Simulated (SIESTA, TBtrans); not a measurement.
# Green-function transport: point contact of two Ag(111) tips, apexes (Ag and Ag) 3.28 Å apart as built, 3 x 3 cell (relaxed at zero bias, lead layers held), part 2 of 3

The experiment to be met: in break junctions of the monovalent metals, Ag among them, the last plateau before tunnelling lies close to 1 G0 and is taken as a one-atom contact (Quantum properties of atomic-sized conductors (review, 2002), arXiv cond-mat/0208239). A study of how the conductance of point contact of two Ag(111) tips, apexes (Ag and Ag) 3.28 Å apart as built, 3 x 3 cell (relaxed at zero bias, lead layers held) changes with the level of theory. The current runs along the third cell vector; the first and last atoms are layers of the leads.

SIESTA 5.4.2 and TBtrans 5.4.2; PBE, numerical atomic orbitals (SZP), PseudoDojo norm-conserving files converted to PSML; other levels are named step by step (the session's first sound run).

So far. Step 2 (Relaxation with the leads held): The path lists 10 of the run's 21 geometries, picked evenly, with step numbers rebuilt afterwards that can be off by one. From the first geometry to the last the energy changes by -0.694 eV. Step 3 (Bulk run of the lead): SIESTA lists orbital radii in bohr. The longest on the lead's atoms, 6.90 bohr, is 3.65 Å, so two such orbitals overlap up to 7.30 Å; the nearest atoms of layers two apart are 9.73 Å apart.

## 4. Self-consistent junction, 0 V, case PBE, SZP, periodic

This step: PBE, numerical atomic orbitals (SZP), PseudoDojo norm-conserving files converted to PSML; periodic run of the junction (SIESTA 5.4.2).

System of this step: point contact of two Ag(111) tips, apexes (Ag and Ag) 3.28 Å apart as built, 3 x 3 cell as built, then relaxed. The cell holds 71 atoms: 71 Ag. Its edges and angles: a = 8.803 Å, b = 8.803 Å, c = 27.000 Å, α = 90.0°, β = 90.0°, γ = 60.0°. Regions: left electrode layer, 27 atoms (27 Ag); scattering region, 17 atoms (17 Ag); right electrode layer, 27 atoms (27 Ag). The structure's axis is c.

The junction runs as a periodic cell, and its Hamiltonian is saved for the transmission.

The input, DEV.fdf:

```
SystemLabel DEV
NumberOfAtoms 71
NumberOfSpecies 1
%block ChemicalSpeciesLabel
  1 47 Ag
%endblock ChemicalSpeciesLabel
LatticeConstant 1.0 Ang
%block LatticeVectors
  8.803479 0.000000 0.000000
  4.401740 7.624037 0.000000
  0.000000 0.000000 27.000436
%endblock LatticeVectors
AtomicCoordinatesFormat Ang
%block AtomicCoordinatesAndAtomicSpecies
  0.000000 0.000000 1.198002 1
  1.467247 2.541346 1.198002 1
  2.934493 5.082691 1.198002 1
  2.934493 0.000000 1.198002 1
  4.401740 2.541346 1.198002 1
  5.868986 5.082691 1.198002 1
  5.868986 0.000000 1.198002 1
  7.336233 2.541346 1.198002 1
  8.803479 5.082691 1.198002 1
  1.467247 0.847115 3.594005 1
  2.934493 3.388461 3.594005 1
  4.401740 5.929806 3.594005 1
  4.401740 0.847115 3.594005 1
  5.868986 3.388461 3.594005 1
  7.336233 5.929806 3.594005 1
  7.336233 0.847115 3.594005 1
  8.803479 3.388461 3.594005 1
  10.270726 5.929806 3.594005 1
  2.934493 1.694230 5.990009 1
  4.401740 4.235576 5.990009 1
  5.868986 6.776922 5.990009 1
  5.868986 1.694230 5.990009 1
  7.336233 4.235576 5.990009 1
  8.803479 6.776922 5.990009 1
  8.803479 1.694230 5.990009 1
  10.270726 4.235576 5.990009 1
  11.737973 6.776922 5.990009 1
  4.461926 2.576097 8.184148 1
  7.276454 2.576005 8.184211 1
  5.869116 5.013593 8.184211 1
  5.868897 3.388408 10.397901 1
  5.868848 3.388383 14.206425 1
  4.467548 2.579340 16.420602 1
  7.269536 2.579524 16.420610 1
  5.868698 5.005842 16.420610 1
  2.934493 1.694230 18.614423 1
  4.401740 4.235576 18.614423 1
  5.868986 6.776922 18.614423 1
  5.868986 1.694230 18.614423 1
  7.336233 4.235576 18.614423 1
  8.803479 6.776922 18.614423 1
  8.803479 1.694230 18.614423 1
  10.270726 4.235576 18.614423 1
  11.737973 6.776922 18.614423 1
  0.000000 0.000000 21.010427 1
  1.467247 2.541346 21.010427 1
  2.934493 5.082691 21.010427 1
  2.934493 0.000000 21.010427 1
  4.401740 2.541346 21.010427 1
  5.868986 5.082691 21.010427 1
  5.868986 0.000000 21.010427 1
  7.336233 2.541346 21.010427 1
  8.803479 5.082691 21.010427 1
  1.467247 0.847115 23.406430 1
  2.934493 3.388461 23.406430 1
  4.401740 5.929806 23.406430 1
  4.401740 0.847115 23.406430 1
  5.868986 3.388461 23.406430 1
  7.336233 5.929806 23.406430 1
  7.336233 0.847115 23.406430 1
  8.803479 3.388461 23.406430 1
  10.270726 5.929806 23.406430 1
  2.934493 1.694230 25.802434 1
  4.401740 4.235576 25.802434 1
  5.868986 6.776922 25.802434 1
  5.868986 1.694230 25.802434 1
  7.336233 4.235576 25.802434 1
  8.803479 6.776922 25.802434 1
  8.803479 1.694230 25.802434 1
  10.270726 4.235576 25.802434 1
  11.737973 6.776922 25.802434 1
%endblock AtomicCoordinatesAndAtomicSpecies
XC.Functional GGA
XC.Authors PBE
PAO.BasisSize SZP
PAO.EnergyShift 0.01 Ry
PAO.SplitNorm 0.15
Mesh.Cutoff 250 Ry
ElectronicTemperature 300 K
Spin non-polarized
MaxSCFIterations 200
SCF.MustConverge true
SCF.DM.Tolerance 0.0001
SCF.H.Tolerance 0.001 eV
SCF.Mixer.Method Pulay
SCF.Mixer.Weight 0.05
SCF.Mixer.History 10
WriteMullikenPop 1
%block kgrid.MonkhorstPack
  3 0 0 0.0
  0 3 0 0.0
  0 0 1 0.0
%endblock kgrid.MonkhorstPack
%block TS.Elecs
  Left
  Right
%endblock TS.Elecs
%block TS.Elec.Left
  HS ELEC.TSHS
  chemical-potential Left
  semi-inf-direction -A3
  electrode-position 1
  bulk false
  Eta 0.0001 eV
  Out-of-core true
  tbt.Out-of-core false
%endblock TS.Elec.Left
%block TS.Elec.Right
  HS ELEC.TSHS
  chemical-potential Right
  semi-inf-direction +A3
  electrode-position end -1
  bulk false
  Eta 0.0001 eV
  Out-of-core true
  tbt.Out-of-core false
%endblock TS.Elec.Right
%block TS.ChemPots
  Left
  Right
%endblock TS.ChemPots
%block TS.ChemPot.Left
  mu V/2
  contour.eq
    begin
      C-Left
      T-Left
    end
%endblock TS.ChemPot.Left
%block TS.Contour.C-Left
  part circle
  from -110.0 eV + V/2 to -10 kT + V/2
  points 40
  method g-legendre
%endblock TS.Contour.C-Left
%block TS.Contour.T-Left
  part tail
  from prev to inf
  points 10
  method g-fermi
%endblock TS.Contour.T-Left
%block TS.ChemPot.Right
  mu -V/2
  contour.eq
    begin
      C-Right
      T-Right
    end
%endblock TS.ChemPot.Right
%block TS.Contour.C-Right
  part circle
  from -110.0 eV - V/2 to -10 kT - V/2
  points 40
  method g-legendre
%endblock TS.Contour.C-Right
%block TS.Contour.T-Right
  part tail
  from prev to inf
  points 10
  method g-fermi
%endblock TS.Contour.T-Right
TS.Elecs.Neglect.Principal true
TS.Contours.Eq.Pole 2.5 eV
%block TS.Contours.nEq
  neq
%endblock TS.Contours.nEq
%block TS.Contour.nEq.neq
  part line
  from -|V|/2 - 5 kT to |V|/2 + 5 kT
  delta 0.02 eV
  method mid-rule
%endblock TS.Contour.nEq.neq
SaveElectrostaticPotential true
DM.UseSaveDM true
SolutionMethod diagon
TS.HS.Save true
```

Run with:

```sh
> OMP_NUM_THREADS=1 mpirun -n 8 siesta DEV.fdf > periodic.scf0.out
```

The program printed:

```text
[set-up: chosen lines alone; mixer, timer, moment and ruler lines and repeats of a warning are left out throughout]
                           *  WELCOME TO SIESTA  *
reinit: Reading from file DEV.fdf
reinit: System Label: DEV
Semicore shell(s) with  8 electrons included in the valence for Ag
# WARNING: This information might be incomplete!
siesta: System type = bulk
initatomlists: Number of atoms, orbitals, and projectors:     71   923  1278
redata: Spin configuration                          = none
redata: Mesh Cutoff                                 =   250.0000 Ry
redata: Max. number of SCF Iter                     =      200
Total number of electrons:  1349.000000
siesta: k-grid: Number of k-points = 5
Attempting to read DM from file... Failed...
InitMesh: MESH = 80 x 80 x 270 = 1728000
InitMesh: Mesh cutoff (required, used) =   250.000   276.368 Ry
[...]
iscf     Eharris(eV)        E_KS(eV)     FreeEng(eV)     dDmax    Ef(eV) dHmax(eV)
   scf:    1  -298714.053460  -299169.493740  -299169.583244  0.669869 -0.611430 32.829282
   scf:    2  -299041.797128  -299221.983101  -299222.042103  0.162935 -1.072685 26.877432
   scf:    3  -299299.132107  -299290.742774  -299290.799688  0.075930 -1.113080 10.961666
   scf:    4  -299386.972479  -299342.873386  -299342.907804  0.072637 -1.641902  8.943955
   scf:    5  -299375.324143  -299360.258413  -299360.285058  0.034768 -1.894063  6.607758
   scf:    6  -299396.287766  -299382.544666  -299382.569883  0.088267 -2.530873  1.769418
   scf:    7  -299384.065829  -299383.540946  -299383.575347  0.032130 -2.571501  0.913714
   scf:    8  -299382.159656  -299383.274509  -299383.314339  0.018261 -2.441176  1.968658
   scf:    9  -299383.823945  -299383.881452  -299383.911450  0.033457 -2.536479  0.540996
   scf:   10  -299383.901804  -299383.933131  -299383.966272  0.007262 -2.544602  0.318546
   scf:   11  -299383.968966  -299383.957279  -299383.990461  0.005674 -2.527915  0.296772
   scf:   12  -299383.854670  -299383.937931  -299383.974159  0.004119 -2.517104  0.495422
   scf:   13  -299383.962970  -299383.966308  -299384.000145  0.004669 -2.530647  0.091628
   scf:   14  -299383.968275  -299383.967695  -299384.001996  0.000852 -2.527770  0.021235
   scf:   15  -299383.967388  -299383.967636  -299384.001823  0.000197 -2.529763  0.045455
   scf:   16  -299383.967861  -299383.967869  -299384.002320  0.000367 -2.530598  0.007783
   scf:   17  -299383.967843  -299383.967869  -299384.002363  0.000185 -2.531747  0.012776
   scf:   18  -299383.967934  -299383.967908  -299384.002385  0.000329 -2.532257  0.002872
   scf:   19  -299383.967912  -299383.967910  -299384.002390  0.000096 -2.532713  0.001338
   scf:   20  -299383.967903  -299383.967907  -299384.002390  0.000007 -2.532759  0.001420
   scf:   21  -299383.967890  -299383.967898  -299384.002391  0.000024 -2.533066  0.000680
SCF Convergence by DM+H criterion
max |DM_out - DM_in|         :     0.0000238179
max |H_out - H_in|      (eV) :     0.0006798664
SCF cycle converged after 21 iterations
[...]
siesta: E_KS(eV) =          -299383.9679
[...]
Max    0.470995    constrained
[...]
siesta: Final energy (eV):
siesta:  Band Struct. =  -43448.744198
siesta:       Kinetic =  102062.907844
siesta:       Hartree =  523645.951087
siesta:         Edftu =       0.000000
siesta:       Eso     =       0.000000
siesta:    Ext. field =       0.000000
siesta:         Exch. =  -42243.316554
siesta:         Corr. =   -2436.790553
siesta:     Bulk bias =       0.000000
siesta:   Exch.-corr. =  -44680.107107
siesta:  Ion-electron =-1155429.451504
siesta:       Ion-ion =  275016.731782
siesta:       Ekinion =       0.000000
siesta: D3 dispersion =       0.000000
siesta:         Total = -299383.967898
siesta:         Fermi =      -2.533066
[...]
WARNING: BASIS_ENTHALPY and BASIS_HARRIS_ENTHALPY files are deprecated. They will be removed in future releases.
[...]
dhscf: Vacuum level (max, mean) =    1.209441    0.914683 eV
[...]
Job completed
Job completed
```

Wall time 97 s (8 MPI ranks of Arm Neoverse V1, shared host); peak memory 1.9 GiB.

This step gave:

```
free energy  : -299384.0024 eV
Fermi energy : -2.533 eV
orbitals     : 923
```

This run is periodic; the leads' self-energies come in only at the next step. The largest force on an atom between the electrode layers is 0.60 eV/Å; atoms there that the relaxation held count too.

## 5. T(E) at 0 V, case PBE, SZP, periodic

This step: PBE, numerical atomic orbitals (SZP), PseudoDojo norm-conserving files converted to PSML; Hamiltonian of the periodic cell between leads' self-energies (TBtrans 5.4.2).

T(E) comes from the Green function of the saved Hamiltonian with both leads attached, energy by energy.

The input, TBT.fdf:

```
TS.Voltage 0 eV
TBT.HS DEV.TSHS
%block TBT.k
  4 0 0 0.0
  0 4 0 0.0
  0 0 1 0.0
%endblock TBT.k
%block TBT.Contour.line
  from -0.62 eV to 0.62 eV
  delta 0.04 eV
  method mid-rule
%endblock TBT.Contour.line
TBT.T.Bulk true
TBT.DOS.Gf true
TBT.T.Eig 5
TBT.Elecs.Eta 0.0001 eV
%include DEV.fdf
```

Run with:

```sh
> OMP_NUM_THREADS=1 mpirun -n 8 tbtrans TBT.fdf > periodic.tbt0.out
```

The program printed:

```text
[set-up: chosen lines alone; mixer, timer, moment and ruler lines and repeats of a warning are left out throughout]
                           *  WELCOME TO TBtrans  *
reinit: Reading from file TBT.fdf
reinit: System Label: DEV
tbt: Number of transport k-points = 10
tbt: Electronic temperature (reference)             =  300.0000 K
tbt: No applied bias
tbt:           >> Electrodes <<
tbt: >> Left
tbt:   Chemical shift                               =    0.000000 eV
tbt:   Electronic temperature                       =  300.000000 K
tbt:   Electrode self-energy imaginary Eta          =  0.1000E-03 eV
tbt: >> Right
tbt:   Chemical shift                               =    0.000000 eV
tbt:   Electronic temperature                       =  300.000000 K
tbt:   Electrode self-energy imaginary Eta          =  0.1000E-03 eV
ts:              >> TBtrans contour <<
 Left principal cell is perfect!
 Right principal cell is perfect!
Region (17): [A]-device
  [ 28 -- 44 ]
  [ 1 -- 27 ]
  [ 28 -- 31 ]
  [ 45 -- 71 ]
  [ 32 -- 44 ]
Region (2): [TRI] device region
tbt: [memory] sum of electrode and sparse: 30.667 MB
tbt: Estimated file size of DEV.TBT.nc: 1.111 MB
[...]
Currents (ensure entire Fermi function window):
Left -> Right, V [V] / I [A]:  0.00000     V /  0.00000     A
Left -> Right, V [V] / P [W]:  0.00000     V /  0.00000     W
```

Elapsed: 3 min, on 8 MPI ranks; peak memory 0.81 GiB.

Numbers from this step:

* transmission at the Fermi level: 0.6098
* open channels of the lead: 7.685
* conductance: 0.6116 G₀
* thermopower: -8.027 μV/K

One spin. Table of transmission by energy, zero at the Fermi level:

```csv
energy (eV),transmission
-0.600,0.310
-0.560,0.328
-0.480,0.370
-0.440,0.392
-0.360,0.442
-0.320,0.477
-0.240,0.475
-0.200,0.495
-0.160,0.542
-0.080,0.559
-0.040,0.583
0.000,0.610
0.040,0.639
0.080,0.670
0.160,0.735
0.200,0.742
0.240,0.568
0.320,0.474
0.360,0.473
0.440,0.487
0.480,0.496
0.560,0.518
0.600,0.529
```

At the mean Fermi level; k in fractions of b1, b2. Transmission by k:

```csv
k1,k2,weight,t
-0.25,-5.91e-18,0.125,0.7849
0,0,0.0625,0.02909
0.5,1.18e-17,0.0625,0.5639
-0.25,0.25,0.125,0.5546
0,0.25,0.125,0.7849
0.25,0.25,0.125,0.7849
0.5,0.25,0.125,0.5546
-0.25,0.5,0.125,0.5546
0,0.5,0.0625,0.5639
0.5,0.5,0.0625,0.5639
```

One spin. Open channels of the lead against energy, zero at the Fermi level:

```csv
energy (eV),open channels of the lead
-0.600,6.81
-0.560,6.81
-0.480,7.56
-0.440,7.56
-0.360,7.56
-0.320,7.68
-0.240,7.69
-0.200,7.69
-0.160,7.69
-0.080,7.69
-0.040,7.69
0.000,7.69
0.040,7.69
0.080,7.69
0.160,7.69
0.200,7.31
0.240,7.31
0.320,7.31
0.360,7.31
0.440,7.31
0.480,7.31
0.560,7.31
0.600,7.31
```

Eigenchannel transmission against energy, zero at the Fermi level:

```csv
energy (eV),channel 1,channel 2,channel 3
-0.600,0.309,1.4e-4,9.9e-5
-0.560,0.328,1.5e-4,1.1e-4
-0.480,0.369,1.9e-4,1.3e-4
-0.440,0.392,2.1e-4,1.5e-4
-0.360,0.441,2.5e-4,1.9e-4
-0.320,0.476,2.8e-4,2.1e-4
-0.240,0.474,3.4e-4,2.6e-4
-0.200,0.495,3.8e-4,2.9e-4
-0.160,0.541,4.2e-4,3.2e-4
-0.080,0.558,5.2e-4,4.0e-4
-0.040,0.582,5.7e-4,4.4e-4
0.000,0.609,6.3e-4,4.9e-4
0.040,0.637,7.0e-4,5.5e-4
0.080,0.669,7.7e-4,6.1e-4
0.160,0.734,9.4e-4,7.6e-4
0.200,0.740,9.3e-4,7.0e-4
0.240,0.566,0.00103,6.4e-4
0.320,0.472,0.00124,7.4e-4
0.360,0.471,0.00137,8.2e-4
0.440,0.484,0.00166,0.00101
0.480,0.493,0.00183,0.00112
0.560,0.514,0.00224,0.00136
0.600,0.525,0.00248,0.00149
```

The conductance is 0.612 G0. At the Fermi level one eigenchannel carries it, with T = 0.61 (means over the transverse mesh). By hand: With G0 = 2e²/h = 77.48 µS, G = 0.612 × 77.48 µS = 47.4 µS, a resistance of 21.1 kΩ a cell. Mott's formula S = −(π²k²T/3e) d ln T/dE has the factor 7.33 µV/K × eV at 300 K; T(−0.05 eV) = 0.5769 and T(+0.05 eV) = 0.6465 give a slope of 1.14 per eV and S ≈ -8.35 µV/K, against -8.03 from the full integral.

## 6. The junction at zero bias, case basis SZ

This step: PBE, numerical atomic orbitals (SZ), PseudoDojo norm-conserving files converted to PSML; periodic run of the junction (SIESTA 5.4.2).

Changed here: basis SZ. A smaller basis is cheaper as a rule and a larger one more complete; the conductance shows what that is worth. The electrode was run again at this level first.

Edit DEV.fdf of step 4 so:

```diff
@@ -88,3 +88,3 @@
 XC.Authors PBE
-PAO.BasisSize SZP
+PAO.BasisSize SZ
 PAO.EnergyShift 0.01 Ry
```

Run with:

```sh
> OMP_NUM_THREADS=1 mpirun -n 8 siesta DEV.fdf > sz.scf0.out
```

The program printed:

```text
[...]
initatomlists: Number of atoms, orbitals, and projectors:     71   710  1278
siesta: k-grid: Number of k-points = 5
Attempting to read DM from file... Failed...
InitMesh: MESH = 80 x 80 x 270 = 1728000
[...]
iscf     Eharris(eV)        E_KS(eV)     FreeEng(eV)     dDmax    Ef(eV) dHmax(eV)
[...]
scf:   14  -299172.930835  -299172.930632  -299172.951557  0.001657  0.624531  0.013637
   scf:   15  -299172.930511  -299172.930578  -299172.951565  0.000419  0.624083  0.004428
   scf:   16  -299172.930585  -299172.930582  -299172.951567  0.000104  0.624349  0.000562
   scf:   17  -299172.930579  -299172.930581  -299172.951567  0.000010  0.624344  0.000303
[...]
SCF Convergence by DM+H criterion
max |DM_out - DM_in|         :     0.0000102799
max |H_out - H_in|      (eV) :     0.0003025705
SCF cycle converged after 17 iterations
siesta:         Total = -299172.930581
siesta:         Fermi =       0.624344
dhscf: Vacuum level (max, mean) =    1.457692    1.363964 eV
Job completed
```

Wall time 45 s (8 MPI ranks); peak memory 1.6 GiB.

## 7. T(E) at 0 V, case basis SZ

This step: PBE, numerical atomic orbitals (SZ), PseudoDojo norm-conserving files converted to PSML; Hamiltonian of the periodic cell between leads' self-energies (TBtrans 5.4.2).

TBT.fdf is that of step 5.

Run with:

```sh
> OMP_NUM_THREADS=1 mpirun -n 8 tbtrans TBT.fdf > sz.tbt0.out
```

The program printed:

```text
[set-up: chosen lines alone; mixer, timer, moment and ruler lines and repeats of a warning are left out throughout]
                           *  WELCOME TO TBtrans  *
reinit: Reading from file TBT.fdf
reinit: System Label: DEV
tbt: Number of transport k-points = 10
tbt: Electronic temperature (reference)             =  300.0000 K
tbt: No applied bias
tbt:           >> Electrodes <<
tbt: >> Left
tbt:   Chemical shift                               =    0.000000 eV
tbt:   Electronic temperature                       =  300.000000 K
[...]
tbt:   Electronic temperature                       =  300.000000 K
tbt:   Electrode self-energy imaginary Eta          =  0.1000E-03 eV
ts:              >> TBtrans contour <<
 Left principal cell is perfect!
 Right principal cell is perfect!
Region (17): [A]-device
  [ 28 -- 44 ]
  [ 1 -- 27 ]
  [ 28 -- 31 ]
  [ 45 -- 71 ]
  [ 32 -- 44 ]
Region (2): [TRI] device region
tbt: [memory] sum of electrode and sparse: 15.111 MB
tbt: Estimated file size of DEV.TBT.nc: 878.609 kB
[...]
Currents (ensure entire Fermi function window):
Left -> Right, V [V] / I [A]:  0.00000     V /  0.00000     A
Left -> Right, V [V] / P [W]:  0.00000     V /  0.00000     W
```

Elapsed: 87 s, on 8 MPI ranks; peak memory 0.56 GiB.

One spin. Table of transmission by energy, zero at the Fermi level:

```csv
energy (eV),transmission
-0.600,0.310
-0.560,0.314
-0.520,0.317
-0.480,0.320
-0.440,0.322
-0.400,0.324
-0.360,0.326
-0.320,0.328
-0.280,0.330
-0.240,0.331
-0.200,0.332
-0.160,0.334
-0.120,0.335
-0.080,0.336
-0.040,0.337
0.000,0.337
0.040,0.338
0.080,0.339
0.120,0.339
0.160,0.340
0.200,0.341
0.240,0.341
0.280,0.342
0.320,0.342
0.360,0.343
0.400,0.343
0.440,0.344
0.480,0.345
0.520,0.345
0.560,0.346
0.600,0.347
```

The conductance is 0.337 G0, 0.55 times that of the case PBE, SZP, periodic. At the Fermi level one eigenchannel carries it, with T = 0.34 (means over the transverse mesh).

[end of part 2 of 3]

[Logs are printed without paths, hosts, clocks, repeated set-up lines and the standing remarks that a program may print on its own settings, such as how far it seeks lower states.]

[Hosts, paths, dates, database ids (printed as entryN), source tags and the programs' standing remarks are cut or masked in the printed files.]

[The hand estimate by Mott's formula is printed only where it lies within 25 % of the full integral.]
